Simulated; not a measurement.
# Charge state +1 of Pt_Si in Si3N4 (P6_3/m)

How does the lattice of Si3N4 (P6_3/m) respond to Pt_Si at charge +1, and which states lie at the filling edge? The model is a cell of 126 host atoms with 1 Si taken out and 1 Pt put in.

Calculated with an electronic-structure code; plane-wave PAW DFT, PBEsol; relaxation and single points of a defect supercell at fixed charge in a uniform background.

### Step 1. Set-up

The cell holds 126 atoms: 53 Si, 72 N and 1 Pt. Cell: a = 13.206 Å, b = 13.206 Å, c = 8.731 Å, α = 90.0°, β = 90.0°, γ = 120.0°. It derives from Si3N4 (space group P6_3/m). Nearest the centre at fractional (0.353, 0.473, 0.583): Pt44 at 0.00 Å, N62 at 1.73 Å, N113 at 1.74 Å, N71 at 1.74 Å, N67 at 1.74 Å, Si86 at 2.91 Å, Si2 at 2.91 Å, Si56 at 3.00 Å. The cell carries charge +1.

The host's dielectric constants go in as inputs: (4.29, 4.29, 4.37) for the electrons alone, (8.29, 8.29, 8.25) with the ions, from a response run on this crystal (DFPT, PBEsol) at that run's own cell.

The cell's shortest repeat is 8.7 Å.

The run is spin-polarised, with the moment locked to 1 μB.

### Step 2. Geometry, PBEsol

Random displacements of about 0.05 Å break the site symmetry at the start, so that the relaxation can reach a distorted minimum if there is one. Forces are taken at one point at (¼, ¼, ¼). The cell holds 1 electron fewer than the neutral one, with a uniform background that keeps it neutral on the whole. The electron count is odd, so at least one spin is unpaired; this run locks the moment at 1 μB.

qp1_M1.relax/input.yaml

```yaml
crystal:
  lattice:
    - [11.43668588, 6.60297367, 0.0]
    - [-11.43668588, 6.60297367, 0.0]
    - [0.0, 0.0, 2.91025578]
  atoms:
    - { symbol: Si, position: [0.01950046, 0.80655545, 0.75] }
    - { symbol: Si, position: [0.3528338, 0.47322211, 0.75] }
    - { symbol: Si, position: [0.68616713, 0.13988878, 0.75] }
    - { symbol: Si, position: [0.21294502, 0.01950046, 0.25] }
    - { symbol: Si, position: [0.54627835, 0.68616713, 0.25] }
    - { symbol: Si, position: [0.87961168, 0.3528338, 0.25] }
    - { symbol: Si, position: [0.13988878, 0.45372165, 0.25] }
    - { symbol: Si, position: [0.47322211, 0.12038832, 0.25] }
    - { symbol: Si, position: [0.80655545, 0.78705498, 0.25] }
    - { symbol: Si, position: [0.19344455, 0.21294502, 0.75] }
    - { symbol: Si, position: [0.52677789, 0.87961168, 0.75] }
    - { symbol: Si, position: [0.86011122, 0.54627835, 0.75] }
    - { symbol: Si, position: [0.12038832, 0.6471662, 0.75] }
    - { symbol: Si, position: [0.45372165, 0.31383287, 0.75] }
    - { symbol: Si, position: [0.78705498, 0.98049954, 0.75] }
    - { symbol: Si, position: [0.31383287, 0.86011122, 0.25] }
    - { symbol: Si, position: [0.6471662, 0.52677789, 0.25] }
    - { symbol: Si, position: [0.98049954, 0.19344455, 0.25] }
    - { symbol: "N", position: [0.0, 0.66666667, 0.75] }
    - { symbol: "N", position: [0.33333333, 0.33333333, 0.75] }
    - { symbol: "N", position: [0.66666667, 0.0, 0.75] }
    - { symbol: "N", position: [0.0, 0.33333333, 0.25] }
    - { symbol: "N", position: [0.33333333, 0.0, 0.25] }
    - { symbol: "N", position: [0.66666667, 0.66666667, 0.25] }
    - { symbol: "N", position: [0.21345843, 0.45653274, 0.75] }
    - { symbol: "N", position: [0.54679176, 0.12319941, 0.75] }
    - { symbol: "N", position: [0.8801251, 0.78986608, 0.75] }
    - { symbol: "N", position: [0.09025902, 0.8801251, 0.25] }
    - { symbol: "N", position: [0.42359235, 0.54679176, 0.25] }
    - { symbol: "N", position: [0.75692569, 0.21345843, 0.25] }
    - { symbol: "N", position: [0.12319941, 0.57640765, 0.25] }
    - { symbol: "N", position: [0.45653274, 0.24307431, 0.25] }
    - { symbol: "N", position: [0.78986608, 0.90974098, 0.25] }
    - { symbol: "N", position: [0.21013392, 0.09025902, 0.75] }
    - { symbol: "N", position: [0.54346726, 0.75692569, 0.75] }
    - { symbol: "N", position: [0.87680059, 0.42359235, 0.75] }
    - { symbol: "N", position: [0.1198749, 0.21013392, 0.25] }
    - { symbol: "N", position: [0.45320824, 0.87680059, 0.25] }
    - { symbol: "N", position: [0.78654157, 0.54346726, 0.25] }
    - { symbol: "N", position: [0.24307431, 0.78654157, 0.75] }
    - { symbol: "N", position: [0.57640765, 0.45320824, 0.75] }
    - { symbol: "N", position: [0.90974098, 0.1198749, 0.75] }
  supercell: [1, 1, 3]
  defects: [{ substitution: { at: 43, symbol: Pt } }]
total_charge: 1
basis:
  ecutwfc: 420
  xc_grid: 2
hamiltonian:
  xc: pbesol
  pseudopotentials: { kind: paw, paw: { folder: soft_1 }, xc_functional: pbe }
kpoints:
  mp_grid: { grid: [1, 1, 1], shift: [0.25, 0.25, 0.25] }
magnetization:
  spin_polarized: true
  initial_magnetization: 1
  spin_locking: { lock_magnetization: hard }
scf:
  occupations: { method: fixed }
  max_iter: 80
output:
  forces: true
  charged_corrections: { epsilon: [4.29, 4.29, 4.37], static_epsilon: [8.29, 8.29, 8.25] }
relax:
  f_tol: 0.02
  max_steps: 80
  random_displacement: { amplitude: 0.05, seed: 7482 }
checkpoint:
  write: "../qp1_M1.relax.run"
  compress: false
  write_wavefunctions: true
  write_every: 100000
```

The run is started by

```bash
$ dft run input.yaml --threads 4 --pin off --max-ram 15073MiB --backend cpu --events-out ev --progress --plain --runs-dir out
```

Numbers of over 12 decimals in the logs are rounded to 6 here.

Log:

```text
[... repeated set-up lines and file paths are left out, and long positions are rounded to six places ...]
Engine: dft, aarch64-unknown-linux-gnu
Pseudopotentials: kind: paw
Pseudopotential: Si, paw, valence charge 4, recommended cutoff 420 eV (normal), soft_1/Si.paw
Pseudopotential: N, paw, valence charge 5, recommended cutoff 420 eV (normal), soft_1/N.paw
Pseudopotential: Pt, paw, valence charge 18, recommended cutoff 420 eV (normal), soft_1/Pt.paw
Functional definition: PBEsol
  exchange = pbesol_x
  correlation = pbesol_c
Crystal: 126 atoms, lattice volume = 1318.628 Å³
Basis set: ecut = 420 eV, 25805 PW (Γ), exchange–correlation on 180×180×120 points (8 copies of the dense FFT grid, shifted against one another)
Bands: 421, of which v1, the nominal top of the filled ones, is band 295 counted from 1 (294 counted from 0)
Symmetry: 1 space group operations
k-points: 1
Non-local potential: Si, projectors of the file, l = 0: 2, l = 1: 2, l = 2: 1
Non-local potential: N, projectors of the file, l = 0: 2, l = 1: 2, l = 2: 1
Non-local potential: Pt, projectors of the file, l = 0: 3, l = 1: 2, l = 2: 2, l = 3: 1
PAW form: soft (Blöchl's): semilocal exchange-correlation on the pseudo side does not see the compensation charge
PAW frozen core: Si, regenerated for the run's functional, and the local potential with it (the file was generated under x = pbe(κ = 0.804, μ = 0.219515), c = pbe(β = 0.066725))
PAW frozen core: N, regenerated for the run's functional, and the local potential with it (the file was generated under x = pbe(κ = 0.804, μ = 0.219515), c = pbe(β = 0.066725))
PAW frozen core: Pt, regenerated for the run's functional, and the local potential with it (the file was generated under x = pbe(κ = 0.804, μ = 0.219515), c = pbe(β = 0.066725))
PAW one-centre angular grid: Si, 110 points (default); XC on 64 Gauss nodes
PAW one-centre angular grid: N, 110 points (default); XC on 64 Gauss nodes
PAW one-centre angular grid: Pt, 590 points (default); XC on 64 Gauss nodes
Initial density: superposition of atomic densities (chi_scale 0.1, normalization cell, long waves kept (reshape's long-wave potential 0.16 eV rms))
Starting moments: Σ|m| = 1 μB on 126 of 126 sites
Initial wavefunctions: pseudopotential atomic-orbital guess
Functional: x = pbesol(κ = 0.804, μ = 0.123457), c = pbesol(β = 0.046)
SCF iter   1: F=—  HF=-72826.020110 eV  |F-HF|=—  |Δ(HF+E_count)|=         —  Δρ=7.76e-2 (↑7.62e-2 ↓7.76e-2)  dr2=3.43e2  dr2_m=1.47e-1  M=1.000 μB ∫|m|=1.019 μB  β_m=0.30  ethr=3.10e-3  ⟨swp⟩=6.0  Hψ=3334  notcnv=0  defer=246
preconditioner: auto → Resta (q_TF=auto, 2.385 Å⁻¹)  ε∞=3.6  [insulator: Δε(μ)=0.414 eV  Ē_g=15.278 eV  n_scr=282 (ndim 8)  ℏωp=24.6 eV  f_vac=0.011  ε∞_Penn≈3.6]
spin=Collinear: Resta preconditioning applied to the charge; magnetization (m = ρ↑ − ρ↓) channel mixes plain (no charge-response kernel on spin).
SCF iter   2: F=—  HF=-72744.470506 eV  |F-HF|=—  |Δ(HF+E_count)|=    8.15e1  Δρ=3.91e-2 (↑3.87e-2 ↓3.91e-2)  dr2=8.33e1  dr2_m=9.62e-2  M=1.000 μB ∫|m|=1.023 μB  β_m=0.43  ethr=3.10e-3  ⟨swp⟩=5.0  Hψ=1467  notcnv=0  defer=249
SCF iter   3: F=—  HF=-72721.764219 eV  |F-HF|=—  |Δ(HF+E_count)|=    2.27e1  Δρ=1.48e-2 (↑1.48e-2 ↓1.48e-2)  dr2=5.75e0  dr2_m=1.30e-2  M=1.000 μB ∫|m|=1.030 μB  β_m=0.64  ethr=3.10e-3  ⟨swp⟩=3.0  Hψ=1430  notcnv=0  defer=249
SCF iter   4: F=—  HF=-72720.932508 eV  |F-HF|=—  |Δ(HF+E_count)|=   8.32e-1  Δρ=4.22e-3 (↑4.16e-3 ↓4.22e-3)  dr2=1.16e0  dr2_m=2.07e-3  M=1.000 μB ∫|m|=1.051 μB  β_m=0.58  ethr=9.77e-4  ⟨swp⟩=3.0  Hψ=1443  notcnv=0  defer=249
SCF iter   5: F=—  HF=-72720.758743 eV  |F-HF|=—  |Δ(HF+E_count)|=   1.74e-1  Δρ=1.11e-3 (↑1.08e-3 ↓1.11e-3)  dr2=8.39e-2  dr2_m=2.16e-4  M=1.000 μB ∫|m|=1.056 μB  β_m=0.68  ethr=1.96e-4  ⟨swp⟩=3.0  Hψ=1196  notcnv=0  defer=249
SCF iter   6: F=—  HF=-72720.775514 eV  |F-HF|=—  |Δ(HF+E_count)|=   1.68e-2  Δρ=5.74e-4 (↑5.74e-4 ↓5.62e-4)  dr2=2.10e-2  dr2_m=1.76e-5  M=1.000 μB ∫|m|=1.060 μB  β_m=0.75  ethr=1.42e-5  ⟨swp⟩=3.0  Hψ=1189  notcnv=0  defer=249
SCF iter   7: F=—  HF=-72720.786022 eV  |F-HF|=—  |Δ(HF+E_count)|=   1.05e-2  Δρ=3.25e-4 (↑3.18e-4 ↓3.25e-4)  dr2=6.22e-3  dr2_m=3.80e-5  M=1.000 μB ∫|m|=1.059 μB  β_m=0.68  ethr=3.57e-6  ⟨swp⟩=3.0  Hψ=1195  notcnv=0  defer=249
SCF iter   8: F=—  HF=-72720.786275 eV  |F-HF|=—  |Δ(HF+E_count)|=   2.53e-4  Δρ=8.03e-5 (↑8.00e-5 ↓8.03e-5)  dr2=4.67e-4  dr2_m=3.89e-6  M=1.000 μB ∫|m|=1.060 μB  β_m=0.84  ethr=1.06e-6  ⟨swp⟩=2.0  Hψ=1427  notcnv=0  defer=249
SCF iter   9: F=—  HF=-72720.787134 eV  |F-HF|=—  |Δ(HF+E_count)|=   8.59e-4  Δρ=5.11e-5 (↑5.04e-5 ↓5.11e-5)  dr2=1.55e-4  dr2_m=1.09e-6  M=1.000 μB ∫|m|=1.060 μB  β_m=0.75  ethr=7.94e-8  ⟨swp⟩=2.0  Hψ=1189  notcnv=0  defer=249
SCF iter  10: F=—  HF=-72720.787175 eV  |F-HF|=—  |Δ(HF+E_count)|=   4.13e-5  Δρ=2.04e-5 (↑2.04e-5 ↓1.83e-5)  dr2=2.21e-5  dr2_m=4.23e-7  M=1.000 μB ∫|m|=1.059 μB  β_m=0.75  ethr=2.63e-8  ⟨swp⟩=2.0  Hψ=1181  notcnv=0  defer=249
SCF iter  11: F=—  HF=-72720.787188 eV  |F-HF|=—  |Δ(HF+E_count)|=   1.26e-5  Δρ=1.29e-5 (↑1.29e-5 ↓9.53e-6)  dr2=7.02e-6  dr2_m=1.84e-7  M=1.000 μB ∫|m|=1.059 μB  β_m=0.66  ethr=1.70e-9  ⟨swp⟩=4.0  Hψ=2461  notcnv=0
SCF iter  12: F=-72720.787188 eV  HF=-72720.787188 eV  |F-HF|=1.47e-7  |Δ(HF+E_count)|=   7.32e-7  Δρ=4.09e-6 (↑4.09e-6 ↓3.30e-6)  dr2=6.89e-7  dr2_m=2.10e-8  M=1.000 μB ∫|m|=1.059 μB  ethr=1.19e-9  ⟨swp⟩=4.0  Hψ=1878  notcnv=0
SCF 1 converged in 12 iterations: F = -72720.787188 eV  dr2 = 6.89e-7
  greatest PAW one-centre occupation: 1.000 electrons in one spin orbital (limit 2), on the Pt atom at site 43 (counted from 0), in its partial waves of l = 0
relax step   1: F+E_penalty+E_count = -72720.78718850 eV  Δ(F+E_penalty+E_count) = +0.000e0 eV  max|allowed force component| = 8.083e0 eV/Å  Δτ_max = 0.0000 Å  (12 SCF iters, dr2 threshold 1.00e-5 eV, accepted)
[... the SCF cycles and remarks between the steps are left out from here to the last step ...]
relax step   2: F+E_penalty+E_count = -72726.07118627 eV  Δ(F+E_penalty+E_count) = -5.284e0 eV  max|allowed force component| = 3.124e0 eV/Å  Δτ_max = 0.1245 Å  (7 SCF iters, dr2 threshold 1.00e-4 eV, accepted)
relax step   3: F+E_penalty+E_count = -72728.10448445 eV  Δ(F+E_penalty+E_count) = -2.033e0 eV  max|allowed force component| = 2.315e0 eV/Å  Δτ_max = 0.2000 Å  (12 SCF iters, dr2 threshold 1.00e-4 eV, accepted)
relax step   4: F+E_penalty+E_count = -72728.50916561 eV  Δ(F+E_penalty+E_count) = -4.047e-1 eV  max|allowed force component| = 1.802e0 eV/Å  Δτ_max = 0.2000 Å  (9 SCF iters, dr2 threshold 1.00e-4 eV, accepted)
relax step   5: F+E_penalty+E_count = -72728.61772167 eV  Δ(F+E_penalty+E_count) = -1.086e-1 eV  max|allowed force component| = 6.820e-1 eV/Å  Δτ_max = 0.0733 Å  (8 SCF iters, dr2 threshold 1.00e-4 eV, accepted)
relax step   6: F+E_penalty+E_count = -72728.62307646 eV  Δ(F+E_penalty+E_count) = -5.355e-3 eV  max|allowed force component| = 1.031e0 eV/Å  Δτ_max = 0.1315 Å  (8 SCF iters, dr2 threshold 6.66e-5 eV, accepted)
relax step   7: F+E_penalty+E_count = -72728.63730061 eV  Δ(F+E_penalty+E_count) = -1.422e-2 eV  max|allowed force component| = 2.695e-1 eV/Å  Δτ_max = 0.0866 Å  (7 SCF iters, dr2 threshold 1.00e-4 eV, accepted)
relax step   8: F+E_penalty+E_count = -72728.66240497 eV  Δ(F+E_penalty+E_count) = -2.510e-2 eV  max|allowed force component| = 3.957e-2 eV/Å  Δτ_max = 0.0739 Å  (9 SCF iters, dr2 threshold 4.96e-6 eV, accepted)
relax step   9: F+E_penalty+E_count = -72728.66304020 eV  Δ(F+E_penalty+E_count) = -6.352e-4 eV  max|allowed force component| = 4.238e-2 eV/Å  Δτ_max = 0.0074 Å  (8 SCF iters, accepted)
relax step  10: F+E_penalty+E_count = -72728.66324486 eV  Δ(F+E_penalty+E_count) = -2.047e-4 eV  max|allowed force component| = 2.451e-2 eV/Å  Δτ_max = 0.0055 Å  (8 SCF iters, accepted)
SCF iter   1: F=—  HF=-72728.663761 eV  |F-HF|=—  |Δ(HF+E_count)|=         —  Δρ=4.95e-5 (↑4.95e-5 ↓4.62e-5)  dr2=7.37e-5  dr2_m=2.39e-6  M=1.000 μB ∫|m|=1.082 μB  β_m=0.30  ethr=1.23e-7  ⟨swp⟩=4.0  Hψ=1605  notcnv=0  defer=249
SCF iter   2: F=—  HF=-72728.663286 eV  |F-HF|=—  |Δ(HF+E_count)|=   4.75e-4  Δρ=3.48e-5 (↑3.48e-5 ↓3.24e-5)  dr2=3.03e-5  dr2_m=1.09e-6  M=1.000 μB ∫|m|=1.082 μB  β_m=0.54  ethr=1.25e-8  ⟨swp⟩=1.5  Hψ=859  notcnv=0  defer=240
SCF iter   3: F=—  HF=-72728.663279 eV  |F-HF|=—  |Δ(HF+E_count)|=   6.90e-6  Δρ=1.39e-5 (↑1.39e-5 ↓1.33e-5)  dr2=1.08e-5  dr2_m=1.81e-7  M=1.000 μB ∫|m|=1.082 μB  β_m=0.49  ethr=5.14e-9  ⟨swp⟩=2.0  Hψ=1188  notcnv=0  defer=240
SCF iter   4: F=—  HF=-72728.663277 eV  |F-HF|=—  |Δ(HF+E_count)|=   1.60e-6  Δρ=3.05e-6 (↑2.83e-6 ↓3.05e-6)  dr2=2.82e-7  dr2_m=7.73e-9  M=1.000 μB ∫|m|=1.082 μB  β_m=0.57  ethr=1.83e-9  ⟨swp⟩=2.0  Hψ=1152  notcnv=0  defer=240
iter 5 did not close the SCF: its close was put off for a magnetic moment that had not settled (scf_convergence_deferred on its scf_iter line)
SCF iter   5: F=-72728.663277 eV  HF=-72728.663277 eV  |F-HF|=2.12e-8  |Δ(HF+E_count)|=   1.14e-9  Δρ=1.32e-6 (↑1.32e-6 ↓1.31e-6)  dr2=6.94e-8  dr2_m=2.51e-9  M=1.000 μB ∫|m|=1.082 μB  β_m=0.63  ethr=1.70e-11  ⟨swp⟩=4.0  Hψ=2118  notcnv=0
SCF iter   6: F=-72728.663277 eV  HF=-72728.663277 eV  |F-HF|=4.48e-9  |Δ(HF+E_count)|=   5.36e-9  Δρ=4.81e-7 (↑4.81e-7 ↓4.61e-7)  dr2=1.16e-8  dr2_m=4.87e-10  M=1.000 μB ∫|m|=1.082 μB  ethr=1.18e-11  ⟨swp⟩=1.0  Hψ=2039  notcnv=0
SCF 11 converged in 6 iterations: F = -72728.663277 eV  dr2 = 1.16e-8
relax step  11: F+E_penalty+E_count = -72728.66327734 eV  Δ(F+E_penalty+E_count) = -3.248e-5 eV  max|allowed force component| = 4.444e-3 eV/Å  Δτ_max = 0.0013 Å  (6 SCF iters, accepted)
NSCF: frozen V_eff on 1 k-points
the band table was solved once a step of the walk had ended and its energy, with any forces and stress, was formed, with the checks that follow a solve (4356 applications of the Hamiltonian). They found nothing against the state; [...]
SCF converged after 6 iterations
Stability checked in part: among states of this total moment the steps that led to this state did not find it unstable. No probe was made; neither looks for a lower state of another moment (fixed_total_moment; see scf.lower_state_search)
Magnetization: 1.0000 μB (295.0000 up, 294.0000 down)
Absolute magnetization: 1.0832 μB (∫|ρ↑−ρ↓|, with the PAW one-centre terms)
Spin contamination: 0.0029 ħ² per cell (⟨S²⟩ above its minimum at these occupations)
Per-site moments (μB) at R_I (Å): [(8.45195030453083e-5, 0.714018), (0.00105006, 0.712166), (5.394323829714804e-5, 0.712118), [... 123 left out ...]
Free energy (F): -72728.663277 eV
Harris-Foulkes:  -72728.663277 eV  (|F-HF|=4.48e-9)
Internal energy: -72728.663277 eV  (E = F + TS)
E sigma→0 (E₀):  -72728.663277 eV
Fermi energy:    8.433079 (↑ 8.433079, ↓ 8.069502) eV
--- Per-component energies (eV) ---
  E_band       = 133.032756
  E_kinetic    = 12481.147969
  E_local      = -21661.460332  (includes V_loc(G=0)·N_el)
  E_nonlocal   = 3858.000341
  E_hartree    = 7853.408313
  E_xc         = -7536.054658
  E_vxc        = -8337.655119  (∫ρ·V_xc dr)
  E_paw        = -44640.802561  (= ΣΔE_a)
  E_vpaw       = -1913.884271  (= ΣTr[D̂ρ^β])
  E_aug_tail   = 0.065458  (compensation charges beyond the density's cutoff)
  E_ewald      = -23086.950671
  E_core_change = 3.982863  (= ΣΔE_core)
  E_smearing   = -0.000000  (= −TS)
  E_closure    = -0.000000  (closes the sum)
  E_deformation_potential = 16.418491  (in the stress; not in F)
  Σ components = -72728.663277   (vs F -72728.663277, Δ=0.00e0)
--- Forces (eV/Å), atoms counted from 1 ---
  atom   1  Si    -0.00030739     0.00006217     0.00019438
  atom   2  Si    -0.00012148     0.00191886    -0.00136212
  [... 41 atoms left out ...]
  atom  44  Pt    -0.00368816     0.00227161    -0.00133749
  [... 2 atoms left out ...]
  atom  47  Si    -0.00141786     0.00058667    -0.00007557
  [... 4 atoms left out ...]
  atom  52  Si    -0.00123824     0.00196207     0.00058799
  [... 3 atoms left out ...]
  atom  56  Si    -0.00009636    -0.00222262     0.00111648
  [... 5 atoms left out ...]
  atom  62  N      0.00170518    -0.00418674    -0.00207361
  [... 4 atoms left out ...]
  atom  67  N     -0.00262163    -0.00027001     0.00022959
  [... 3 atoms left out ...]
  atom  71  N      0.00116826    -0.00216648    -0.00188348
  [... 14 atoms left out ...]
  atom  86  Si    -0.00058655     0.00121396     0.00160376
  [... 26 atoms left out ...]
  atom 113  N      0.00138460    -0.00444476     0.00125927
  [... 13 atoms left out ...]
  max |Σ_I F_I| component: 5.77e-5 eV/Å
--- Charged-cell corrections in eV (Makov–Payne, q = +1.000 e, ε = [8.290, 8.290, 8.250]) ---
  F (periodic)     = -72728.663277  (uncorrected; the corrections below are reported, never added to it)
  E_corr1          = +0.218289  (monopole, q²α_M/2ε̄L, of the cell on which ε is isotropic)
  F Makov-Payne    = -72728.444988  (F + E_corr1; no measured alignment; for a localised charge, not one spread in a band: unchecked)
  no potential alignment in this run, which stands beside a crystal: run the host's input off dft write-host-input, and read the two finished runs by dft place-levels (neither reads a slab, a wire or a sheet, whose cell leaves a vacuum)
--- Band table (eV) ---
  k-point 0 ↑: bands = ["-91.9838", "-46.4371", "-46.0043", "-45.8468", [... 413 left out ...] "17.2902", "17.3068", "17.3460", "17.3663"]
  k-point 0 ↓: bands = ["-91.8055", "-46.1872", "-45.7466", "-45.7238", [... 413 left out ...] "17.2939", "17.3112", "17.3516", "17.3701"]
--- Relaxed structure (11 steps of the walk, 11 accepted, 0 SCFs on fresh bases) ---
  F+E_penalty+E_count = -72728.66327734 eV   max|allowed force component| = 4.444e-3 eV/Å
  atoms:
    - { symbol: Si, position: [0.019110, 0.804636, 0.249051] }
    - { symbol: Si, position: [0.352123, 0.477641, 0.248103] }
    [... 41 atoms left out ...]
    - { symbol: Pt, position: [0.372065, 0.462762, 0.583517] }
    [... 2 atoms left out ...]
    - { symbol: Si, position: [0.554191, 0.697619, 0.415332] }
    [... 4 atoms left out ...]
    - { symbol: Si, position: [0.178325, 0.195848, 0.583240] }
    [... 3 atoms left out ...]
    - { symbol: Si, position: [0.456440, 0.304280, 0.583209] }
    [... 5 atoms left out ...]
    - { symbol: N, position: [0.325069, 0.304921, 0.583068] }
    [... 4 atoms left out ...]
    - { symbol: N, position: [0.211963, 0.445687, 0.583395] }
    [... 3 atoms left out ...]
    - { symbol: N, position: [0.424862, 0.567347, 0.403112] }
    [... 14 atoms left out ...]
    - { symbol: Si, position: [0.352129, 0.477744, 0.918591] }
    [... 26 atoms left out ...]
    - { symbol: N, position: [0.424728, 0.567626, 0.763684] }
    [... 13 atoms left out ...]
```

Run time: 15 min. Hardware: 4 threads of Arm Neoverse V1, shared host; peak memory 5.7 GiB; 61 min of CPU time.

Relaxation path:

| step | energy less that of the first step (eV) | largest force component (eV/Å) |
| --- | --- | --- |
| 1 | 0.0000 | 8.0831 |
| 2 | -5.2840 | 3.1236 |
| 3 | -7.3173 | 2.3151 |
| 4 | -7.7220 | 1.8024 |
| 5 | -7.8305 | 0.6820 |
| 6 | -7.8359 | 1.0313 |
| 7 | -7.8501 | 0.2695 |
| 8 | -7.8752 | 0.0396 |
| 9 | -7.8759 | 0.0424 |
| 10 | -7.8761 | 0.0245 |
| 11 | -7.8761 | 0.0044 |

The atoms that moved most (Å, from the sites as typed, ahead of the random displacement, the mean shift of all atoms taken out):

| atom | dx | dy | dz | length |
| --- | --- | --- | --- | --- |
| Pt44 | 0.342 | 0.057 | 0.002 | 0.347 |
| N62 | 0.233 | -0.243 | -0.002 | 0.337 |
| N113 | -0.223 | 0.144 | 0.120 | 0.291 |
| N71 | -0.218 | 0.143 | -0.118 | 0.286 |
| N83 | -0.253 | -0.094 | 0.000 | 0.270 |
| Si52 | 0.025 | -0.214 | 0.000 | 0.215 |
| Si56 | 0.143 | -0.046 | -0.001 | 0.150 |
| N67 | 0.109 | -0.083 | 0.001 | 0.137 |

The largest force component ends at 0.0044 eV/Å, within the tolerance of 0.02 eV/Å. The energy fell by 7.88 eV, counted from the randomly displaced start.

Neighbours of Pt44 at the end:

| atom | distance (Å) |
| --- | --- |
| N62 | 1.854 |
| N71 | 1.978 |
| N113 | 1.978 |
| N67 | 2.011 |
| N83 | 2.495 |
| Si56 | 2.820 |
| Si86 | 2.953 |
| Si2 | 2.956 |

[end of part 1 of 2]

[Logs are printed without paths, hosts, clocks, repeated set-up lines and the standing remarks that a program may print on its own settings, such as how far it seeks lower states.]

[Hosts, paths, dates, database ids (printed as entryN), source tags and the programs' standing remarks are cut or masked in the printed files.]

[A defect's name tells the site on which it was built; relaxed atoms can leave that site.]

[For some hosts the program warned that the k-mesh of the response run may be too coarse for force constants and the static dielectric constant; such warnings are not shown here.]
